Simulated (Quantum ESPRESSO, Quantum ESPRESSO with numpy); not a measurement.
# BeSe: hole mobility, acoustic against temperature, fitted and tested on a withheld row

The database entry behind the starting cell differs from later determinations by our own check (about 1.3 % short), so it need not match the best structure at ambient conditions.

System: BeSe, 1 Be and 1 Se in the cell, space group F-43m. Cell as run: a = 3.595, b = 3.595, c = 3.595 Å, angles 60.0, 60.0, 60.0°, 2 atoms. From the study “What limits the mobility in BeSe”.

Method: DFT LDA, scalar-relativistic, plane waves, GBRV ultrasoft pseudopotentials (Quantum ESPRESSO 7.5). Settings shared by all rows: cutoff 45 Ry, fixed occupations. The relaxation-time mobilities include in-scattering, computed again from the inputs after a first pass without it. The continuum model cannot tell whether a carrier traps itself on a few atoms, as holes do in many halides and oxides. Two models stand side by side: the polaron model dresses the carrier and counts polar modes alone, while the relaxation-time model keeps the bare mass and adds acoustic and impurity scattering, so their mobilities need not agree. Hellwarth's formula also reads low where kT is well under the phonon energy, by about 3kT/2ħω. These are closed-form models on parabolic, isotropic bands, good for trends.

Models at n = N_ionised = 1e16 cm^-3; no intervalley or optical deformation scattering.

Results; the value marked ? is withheld:

| temperature (K) | hole mobility, acoustic (cm²/Vs) |
| --- | --- |
| 100 | 3210 |
| 150 | 1750 |
| 200 | 1130 |
| 300 | 617 |
| 400 | ? |
| 500 | 287 |
| 700 | 173 |

Q: What hole mobility, acoustic should the row at temperature = 400 K hold? Fit a suitable law to the other rows.

**Law.** Phonon-limited mobilities often follow a power of the temperature over a limited range, a straight line of ln μ against ln T. Only rows from 200 K up are used. In symbols, ln μ = c0 + c1 ln T, with hole mobility, acoustic in cm²/Vs.

**Fit.** Least squares on 4 rows: the means are 5.94195 for ln T and 6.06692 for ln μ; the sums about the means are Sxx = 0.916402 and Sxy = -1.37275. So c1 = Sxy/Sxx = -1.498 and c0 = 6.06692 − c1 × 5.94195 = 14.968.

| temperature (K) | ln T | ln μ | computed | fit | computed − fit |
| --- | --- | --- | --- | --- | --- |
| 200 | 5.2983 | 7.0300 | 1130 | 1131.3 | -1.3 |
| 300 | 5.7038 | 6.4249 | 617 | 616.3 | 0.7 |
| 500 | 6.2146 | 5.6595 | 287 | 286.7 | 0.3 |
| 700 | 6.5511 | 5.1533 | 173 | 173.2 | -0.2 |

The exponent is c1 = -1.5, so μ goes as T^-1.5 over this range. This recovers the T^(−3/2) law that the deformation-potential formula has built in.

**Prediction.** At temperature = 400 K, ln T = 5.9915, the fit gives ln μ = 5.9927, so the law predicts 400.5 cm²/Vs. The computed value is 401 cm²/Vs, within one unit of its last digit of the prediction. The row lies between fitted rows, so this is an interpolation.

Measured cost of this study's runs, whether or not they are used above (LDA, BeSe, 2 atoms, cutoff 45 Ry), on shared hosts:

| program | run | k-mesh | dense mesh | hardware | runs | wall time |
| --- | --- | --- | --- | --- | --- | --- |
| Quantum ESPRESSO's pw.x | SCF | 6×6×6 | – | 4 MPI ranks of Arm Neoverse V2 | 5 | 1.6 to 2.6 s each |
| Quantum ESPRESSO's pw.x | cell relaxation | 8×8×8 | – | 4 MPI ranks of Arm Neoverse V2 | 1 | 8.2 s |
| Quantum ESPRESSO's pw.x | SCF | 8×8×8 | – | 4 MPI ranks of Arm Neoverse V2 | 1 | 2.5 s |
| Quantum ESPRESSO's pw.x | states at fixed density | 22×22×22 | 22×22×22 | 4 MPI ranks of Arm Neoverse V2 | 1 | 26 s |
| Quantum ESPRESSO's pw.x | bands at fixed density | – | – | 4 MPI ranks of Arm Neoverse V2 | 8 | 1.1 to 7.8 s each |
| Quantum ESPRESSO's pw.x | relaxation of atoms | 6×6×6 | – | 4 MPI ranks of Arm Neoverse V2 | 2 | 6.1 to 6.2 s each |
| Quantum ESPRESSO's ph.x | phonons by linear response | 8×8×8 | – | 4 MPI ranks of Arm Neoverse V2 | 1 | 28 s |
| Quantum ESPRESSO's dynmat.x | zone-centre modes, IR and Raman | 8×8×8 | – | 1 thread of Arm Neoverse V2 | 2 | 0.47 to 0.48 s each |

Each time is that of one step. Some steps read the files of earlier runs, which need not all be listed here.

[Hosts, paths, dates, database ids (printed as entryN), source tags and the programs' standing remarks are cut or masked in the printed files.]
